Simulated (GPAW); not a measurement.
# Collinear magnetic orders of CaMnBi2 with GPAW

Wanted: the moments of CaMnBi2 and the energy of each order that was tried.

Program: GPAW 26.7.0. Level of theory: PBE; plane waves with GPAW's PAW setups, scalar-relativistic. Results are calculated unless marked as measured.

### Step 1. The structure

The structure is tetragonal, space group P4/nmm (No. 129). The conventional cell has a = 4.500 Å, b = 4.500 Å, c = 11.080 Å, α = 90.00°, β = 90.00°, γ = 90.00°. Ca has 8 Bi at 3.35 to 3.43 Å nearest. Nearest to Mn lie 4 Bi at 2.87 Å and 4 Mn at 3.18 Å. Nearest to Bi lie 4 Bi at 3.18 Å and 4 Ca at 3.35 Å. Nearest to Bi lie 4 Mn at 2.87 Å and 4 Ca at 3.43 Å. Farther neighbours are not listed.

### Step 2. Run 1 (ferro ++)

The parallel start comes first: it fits the smallest cell, keeps the most symmetry and shows whether parallel moments form.

Input file order1.py:

```python
import json
import numpy as np
from ase import Atoms
from ase.parallel import paropen, parprint
from gpaw import GPAW

atoms = Atoms(['Ca', 'Ca', 'Mn', 'Mn', 'Bi', 'Bi', 'Bi', 'Bi'],
    cell=[[4.5, 0.0, 0.0],
         [0.0, 4.5, 0.0],
         [0.0, 0.0, 11.08]],
    scaled_positions=[[0.0, 0.5, 0.724],
         [0.5, 0.0, 0.276],
         [0.0, 0.0, 0.0],
         [0.5, 0.5, 0.0],
         [0.0, 0.0, 0.5],
         [0.5, 0.5, 0.5],
         [0.0, 0.5, 0.1615],
         [0.5, 0.0, 0.8385]],
    pbc=True,
    magmoms=[0.0, 0.0, 3.5, 3.5, 0.0, 0.0, 0.0, 0.0])
atoms.calc = GPAW(mode={'name': 'pw', 'ecut': 550},
    xc='PBE',
    kpts={'size': (8, 8, 4), 'gamma': True},
    occupations={'name': 'fermi-dirac', 'width': 0.05},
    convergence={'density': 1e-05, 'energy': 1e-05},
    maxiter=200,
    symmetry={'tolerance': 1e-4},
    txt='order1.txt')
e = atoms.get_potential_energy(force_consistent=True)
res = {'free_energy': e, 'energy_sigma0': atoms.get_potential_energy(), 'fermi_energy': atoms.calc.get_fermi_level()}
res['moments'] = atoms.get_magnetic_moments().tolist()
res['total'] = atoms.get_magnetic_moment()
parprint('site moments (muB):', np.round(res['moments'], 3))
parprint(f"total moment: {res['total']:.3f} muB")
parprint(f'free energy: {e:.6f} eV')
atoms.calc.write('order1.gpw')
with paropen('results.json', 'w') as f:
    json.dump(res, f)
```

Started as:

```console
$ OMP_NUM_THREADS=1 mpirun -n 4 gpaw python order1.py > order1.log
```

What it wrote:

```text
site moments (muB): [ 3.000e-03  3.000e-03  3.754e+00  3.754e+00 -1.400e-02 -1.400e-02
 -4.600e-02 -4.600e-02]
total moment: 8.065 muB
free energy: -43.898039 eV

--- order1.txt ---
Input parameters:
  mode=PW(ecut=550),
  convergence={'density': 1e-05, 'energy': 1e-05},
  kpts=MonkhorstPack(size=(8, 8, 4), gamma=True),
  maxiter=200,
  occupations=Occupations(name='fermi-dirac', width=0.05),
  symmetry=Symmetry(tolerance=0.0001),
  xc=XC(name='PBE')

Diagonalizing LCAO Hamiltonian
Converting LCAO to pw mode
    .----------.
   /|          |
  / |          |
 *  |          |
 |  |          |
 | Ca  Bi      |
 |  |          |
 |  |          |
 |  |          |
 |  |   Bi     |
 Bi |          |
 |  |          |
 |  |          |
 | Bi  Ca      |
 |  .----------.
 | /    Mn    /
 |/          /
 Mn---------*

Atoms  # Å, Bohr magnetons
|   | symbol |        x |        y |        z |    initial magnetic moments |
|---|--------|----------|----------|----------|-----------------------------|
| 0 |     Ca | 0.000000 | 2.250000 | 8.021920 | ( 0.0000,  0.0000,  0.0000) |
| 1 |     Ca | 2.250000 | 0.000000 | 3.058080 | ( 0.0000,  0.0000,  0.0000) |
| 2 |     Mn | 0.000000 | 0.000000 | 0.000000 | ( 0.0000,  0.0000,  3.5000) |
| 3 |     Mn | 2.250000 | 2.250000 | 0.000000 | ( 0.0000,  0.0000,  3.5000) |
| 4 |     Bi | 0.000000 | 0.000000 | 5.540000 | ( 0.0000,  0.0000,  0.0000) |
| 5 |     Bi | 2.250000 | 2.250000 | 5.540000 | ( 0.0000,  0.0000,  0.0000) |
| 6 |     Bi | 0.000000 | 2.250000 | 1.789420 | ( 0.0000,  0.0000,  0.0000) |
| 7 |     Bi | 2.250000 | 0.000000 | 9.290580 | ( 0.0000,  0.0000,  0.0000) |

Unit cell  # Å
| periodic |        x |        y |         z |   lengths |    angles |
|----------|----------|----------|-----------|-----------|-----------|
|      yes | 4.500000 | 0.000000 |  0.000000 |  4.500000 | 90.000000 |
|      yes | 0.000000 | 4.500000 |  0.000000 |  4.500000 | 90.000000 |
|      yes | 0.000000 | 0.000000 | 11.080000 | 11.080000 | 90.000000 |

Number of symmetries: 8

BZ-sampling:
  Number of BZ points: 256
  Number of IBZ points: 45

  Monkhorst-Pack size: [8, 8, 4]
  Monkhorst-Pack shift: [0.0625, 0.0625, 0.125]

K-points  # in reciprocal-cell coordinates
|     |                                coordinates |     weight |
|-----|--------------------------------------------|------------|
|   0 | (  0.00000000,   0.00000000,   0.00000000) | 0.00390625 |
|   1 | (  0.00000000,   0.00000000,   0.25000000) | 0.00781250 |
|   2 | (  0.00000000,   0.00000000,   0.50000000) | 0.00390625 |
|   3 | (  0.12500000,   0.00000000,   0.00000000) | 0.01562500 |
|   4 | (  0.12500000,   0.00000000,   0.25000000) | 0.03125000 |
|   5 | (  0.12500000,   0.00000000,   0.50000000) | 0.01562500 |
|   6 | (  0.12500000,   0.12500000,   0.00000000) | 0.01562500 |
|   7 | (  0.12500000,   0.12500000,   0.25000000) | 0.03125000 |
|   8 | (  0.12500000,   0.12500000,   0.50000000) | 0.01562500 |
|   9 | (  0.25000000,   0.00000000,   0.00000000) | 0.01562500 |
| ... |                                            |            |
|  44 | (  0.50000000,   0.50000000,   0.50000000) | 0.00390625 |

Plane wave coefficients: 6611
Cutoff: 550.0 eV

Spin-components: 2 (collinear spins)
Bands:           72
Projectors:      46
Spin-degeneracy: 1
Datatype:        complex128

Parallelization:
  kpt:    4
  domain: 1
  band:   1

Density:
  Valence electrons: 110.0
  Components: 2
  Grid points: [25 25 60]
  Charge: 0.0  # |e|

Potential:
  Grid points: [25 25 60]

species:
  Ca:
    name:    Calcium
    Z:       20.0
    valence: 10
    core:    10
    charge:  0.0  # [|e|]
    compensation charges:
      type: gauss
      rc: 0.37  # [Å]
      lmax: 2
    cutoffs:
      filter: 2.10  # [Å]
      core: 1.17  # [Å]
    projectors
    | kind |    occ | energy [eV] | rcut [Å] |
    |------|--------|-------------|----------|
    |   3s |  2.000 |     -47.086 |    1.175 |
    |   4s |  2.000 |      -3.766 |    1.175 |
    |   3p |  6.000 |     -28.008 |    1.154 |
    |    p |        |      -0.797 |    1.154 |
    |    d |        |       0.000 |    0.937 |

    Using partial waves for Ca as LCAO basis

  Mn:
    name:    Manganese
    Z:       25.0
    valence: 15
    core:    10
    charge:  0.0  # [|e|]
    compensation charges:
      type: gauss
      rc: 0.38  # [Å]
      lmax: 2
    cutoffs:
      filter: 2.14  # [Å]
      core: 0.86  # [Å]
    projectors
    | kind |    occ | energy [eV] | rcut [Å] |
    |------|--------|-------------|----------|
    |   3s |  2.000 |     -85.859 |    1.275 |
    |   4s |  2.000 |      -5.106 |    1.275 |
    |   3p |  6.000 |     -54.597 |    1.281 |
    |   4p |  0.000 |      -1.371 |    1.281 |
    |   3d |  5.000 |      -6.771 |    1.138 |
    |    d |        |      20.441 |    1.138 |

    Using partial waves for Mn as LCAO basis

  Bi:
    name:    Bismuth
    Z:       83.0
    valence: 15
    core:    68
    charge:  0.0  # [|e|]
    compensation charges:
      type: gauss
      rc: 0.38  # [Å]
      lmax: 2
    cutoffs:
      filter: 2.23  # [Å]
      core: 2.33  # [Å]
    projectors
    | kind |    occ | energy [eV] | rcut [Å] |
    |------|--------|-------------|----------|
    |   6s |  2.000 |     -14.385 |    1.286 |
    |   6p |  3.000 |      -4.580 |    1.275 |
    |   5d | 10.000 |     -27.119 |    1.349 |
    |    s |        |      12.827 |    1.286 |
    |    p |        |      22.631 |    1.275 |
    |    d |        |       0.093 |    1.349 |

    Using partial waves for Bi as LCAO basis

Reference energy: -2439443.446420  # eV

eigensolver:
  PPCG
  Converge bands: occupied
  niter=2

density mixing:
  MSR1-Mixer
  Pratt-step length: 0.05
  Maximum mixing coefficient: 0.75
  Old densities: 10
  SVD Regularization: 0.005
  Good broyden scale: 1.0
  Trust region scale: 1.0
  Backstep threshold: 4.0
  History deletion threshold: 6.0
  Fourier metric: weight=20.0, sigma=0.015

occupation numbers:
  Fermi-Dirac:
    width: 0.0500  # eV

poisson solver:
  ecut: 4400.0  # eV

xc functional:
  name: PBE with 2 nearest neighbor stencil

convergence criteria:
- Maximum integral of absolute [dens]ity change: 1e-05 electrons / valence electron
- Maximum [total energy] change in last 3 cyles: 1e-05 eV / valence electron
- Maximum integral of absolute [eigenst]ate change: 4e-08 eV^2 / valence electron
maximum number of iterations: 200

SCF iterations
|iter     |      energy | eigst |  dens |  magmom |
|---------|-------------|-------|-------|---------|
|iter:   1|       0s |  -44.581536 | +0.26 |       |  +7.0207|
|iter:   2|      19s |  -43.630505 | -0.72 | -1.20 |  +6.9487|
|iter:   3|      37s |  -43.598993 | -1.48 | -1.40 |  +6.9878|
|iter:   4|      55s |  -43.631174 | -2.21 | -1.48 |  +7.0765|
|iter:   5|      73s |  -43.713934 | -2.42 | -1.55 |  +7.2365|
|iter:   6|      92s |  -43.819776 | -2.67 | -1.70 |  +7.4669|
|iter:   7|     110s |  -43.868452 | -2.56 | -1.92 |  +7.7646|
|iter:   8|     128s |  -43.871867 | -3.37 | -2.29 |  +7.8864|
|iter:   9|     146s |  -43.873910 | -3.91 | -2.51 |  +7.9788|
|iter:  10|     164s |  -43.875639 | -3.77 | -2.73 |  +8.0077|
|iter:  11|     182s |  -43.873347 | -4.06 | -2.73 |  +8.0433|
|iter:  12|     200s |  -43.873415 | -4.90 | -3.14 |  +8.0637|
|iter:  13|     218s |  -43.873502c| -5.72 | -3.62 |  +8.0651|
|iter:  14|     236s |  -43.873476c| -6.61 | -3.99 |  +8.0646|
|iter:  15|     254s |  -43.873493c| -6.62 | -4.15 |  +8.0654|
|iter:  16|     272s |  -43.873488c| -7.57c| -4.57 |  +8.0646|
|iter:  17|     290s |  -43.873487c| -7.65c| -4.85 |  +8.0647|
|iter:  18|     300s |  -43.873487c| -8.16c| -5.34c|  +8.0647|

Converged in 18 steps
Energy contributions relative to reference atoms: (reference = -2439443.446420)

Energy contributions:
  Kinetic:          77.205453
  Coulomb:         -61.496402
  Zero:             -6.653166
  External:          0.000000
  Xc:              -52.904820
  Entropy:          -0.049104
  Spinorbit:         0.000000
  ----------------------------
  Free energy:     -43.898039
  Extrapolated:    -43.873487

dipole moment: (-59.753166, -59.753166, -49.043846)  # |e|*Ang

Total magnetic moment: (0.000000, 0.000000, 8.064734)

Local magnetic moments
|        x |        y |         z |
|----------|----------|-----------|
| 0.000000 | 0.000000 |  0.002927 |  # Ca   0
| 0.000000 | 0.000000 |  0.002927 |  # Ca   1
| 0.000000 | 0.000000 |  3.753952 |  # Mn   2
| 0.000000 | 0.000000 |  3.753951 |  # Mn   3
| 0.000000 | 0.000000 | -0.014276 |  # Bi   4
| 0.000000 | 0.000000 | -0.014276 |  # Bi   5
| 0.000000 | 0.000000 | -0.046430 |  # Bi   6
| 0.000000 | 0.000000 | -0.046430 |  # Bi   7

Fermi level: 6.358
Eigenvalues  # (at kpt = [0.000, 0.000, 0.000])
| band index |      eig [eV] | occ [0-1] |      eig [eV] | occ [0-1] |
|------------|---------------|-----------|---------------|-----------|
|          0 |       -74.877 |     1.000 |       -70.732 |     1.000 |
|        ... |               |           |               |           |
|         46 |         3.591 |     1.000 |         4.914 |     1.000 |
|         47 |         3.591 |     1.000 |         4.914 |     1.000 |
|         48 |         3.778 |     1.000 |         4.921 |     1.000 |
|         49 |         3.840 |     1.000 |         6.215 |     0.946 |
|         50 |         3.840 |     1.000 |         6.318 |     0.690 |
|         51 |         3.967 |     1.000 |         6.741 |     0.000 |
|         52 |         4.343 |     1.000 |         6.860 |     0.000 |
|         53 |         4.771 |     1.000 |         7.083 |     0.000 |
|         54 |         5.130 |     1.000 |         7.566 |     0.000 |
|         55 |         5.130 |     1.000 |         7.604 |     0.000 |
|         56 |         6.293 |     0.787 |         7.604 |     0.000 |
|         57 |         6.433 |     0.182 |         8.142 |     0.000 |
|         58 |         7.207 |     0.000 |         8.510 |     0.000 |
|         59 |         7.207 |     0.000 |         8.752 |     0.000 |
|         60 |         7.365 |     0.000 |         8.752 |     0.000 |
|         61 |         7.819 |     0.000 |         8.773 |     0.000 |
|        ... |               |           |               |           |
|         71 |        11.060 |     0.000 |        11.727 |     0.000 |

No gap
No difference between direct/indirect transitions
```

It took 5.5 min on 4 MPI ranks of Arm Neoverse V1, shared host; peak memory 1.9 GiB; 22 min of CPU time.

Spin moment in the augmentation sphere by atom:

| atom | spin moment in the augmentation sphere (μB) |
| --- | --- |
| Ca1 | 0.00 |
| Ca2 | 0.00 |
| Mn3 | 3.75 |
| Mn4 | 3.75 |
| Bi5 | -0.01 |
| Bi6 | -0.01 |
| Bi7 | -0.05 |
| Bi8 | -0.05 |

Numbers from this step:

- magnetization: 8.065 μB
- final state: ferromagnetic

After 18 cycles the largest moment stands at 3.75 μB.

[end of part 1 of 2]

[Logs and program files are shortened in this print: banners, set-up blocks, solver, clock and traceback lines can be left out without a mark of their own.]

[Logs are printed without paths, hosts, clocks, repeated set-up lines and the standing remarks that a program may print on its own settings, such as how far it seeks lower states.]

[Hosts, paths, dates, database ids (printed as entryN), source tags and the programs' standing remarks are cut or masked in the printed files.]

[Where a cell is said to come from a database of computed structures, the database is the Materials Project.]
